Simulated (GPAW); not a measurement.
Consider Mg2Ge (Fm-3m).

```cif
data_structure
_symmetry_space_group_name_H-M 'P 1'
_symmetry_Int_Tables_number 1
_cell_length_a 4.5099
_cell_length_b 4.5099
_cell_length_c 4.5099
_cell_angle_alpha 60.000
_cell_angle_beta 60.000
_cell_angle_gamma 60.000
_cell_volume 64.86
loop_
_atom_site_label
_atom_site_type_symbol
_atom_site_fract_x
_atom_site_fract_y
_atom_site_fract_z
_atom_site_occupancy
Ge1 Ge 0.00000 0.00000 0.00000 1
Mg2 Mg 0.75000 0.75000 0.75000 1
Mg3 Mg 0.25000 0.25000 0.25000 1
```

Absorber: atom 1, with 8 Mg at 2.76 Å (cubic, site symmetry m-3m). Method: GPAW, LDA, excited-electron core hole (neutral cell), 12-atom cell with 6.4 Å between holes, 4×4×4 k points, dipole transitions, Gaussian full width 1.96 eV up to 4 eV, rising linearly to 3.5 eV at 25 eV.

The database entry behind the starting cell differs from later determinations by our own check (0.1 to 0.3 % short, probably kX units), so it need not match the best structure at ambient conditions.

Q: Predict the near-edge structure at the Ge K edge.

Main maxima up to 29 eV above the zero (height): 5.2 eV (1.39), 11.0 eV (1.01) and 16.2 eV (1.11). A K edge sees empty p states on the absorber. 

The Ge K spectrum (energy from the lowest empty level; intensity scaled to a mean of 1 over the first 20 eV):

```csv
E (eV),intensity
-2.0,0.00
-1.0,0.05
0.0,0.28
1.0,0.64
2.0,0.93
3.0,1.11
4.0,1.25
5.0,1.39
6.0,1.34
7.0,1.06
8.0,0.65
9.0,0.67
10.0,0.92
11.0,1.01
12.0,0.97
13.0,0.93
14.0,0.97
15.0,1.06
16.0,1.11
17.0,1.10
18.0,1.10
19.0,1.06
20.0,0.90
21.0,0.68
22.0,0.53
23.0,0.48
24.0,0.49
25.0,0.49
26.0,0.50
27.0,0.52
28.0,0.56
29.0,0.60
30.0,0.61
```

The script folds with a Gaussian, whereas the core hole's own line is a Lorentzian, so the onset is too steep and the first peak too high. The holes are only 6.4 Å apart, so the shape is probably not converged with cell size; no larger cell was run here. The structure is a published determination, not relaxed.

What the underlying runs cost (GPAW, LDA, Mg2Ge, cutoff 430 eV), all on 4 MPI ranks of Intel Xeon Platinum 8488C (Sapphire Rapids), shared host:

| run | atoms | k-mesh | spectrum's k-mesh | empty bands | core hole | wall time |
| --- | --- | --- | --- | --- | --- | --- |
| SCF | 3 | 7×7×7 | – | – | – | 6.1 s |
| core-level spectrum | 12 | 4×4×4 | 4×4×4 | 157 | XCH | 55 s |

[Banner, clock and machine lines of the logs are left out without a mark of their own.]

[Logs are printed without paths, hosts, clocks, repeated set-up lines and the standing remarks that a program may print on its own settings, such as how far it seeks lower states.]

[Hosts, paths, dates, database ids (printed as entryN), source tags and the programs' standing remarks are cut or masked in the printed files.]

[Lists of maxima count a maximum above −3 eV only where it reaches 4 % of the highest in the window and stands out from its surroundings by 2 % of it (1.5 % where it reaches 55 %); shoulders and weaker maxima are passed over, and of the rest the first, up to two pre-edge ones and the few strongest are named.]
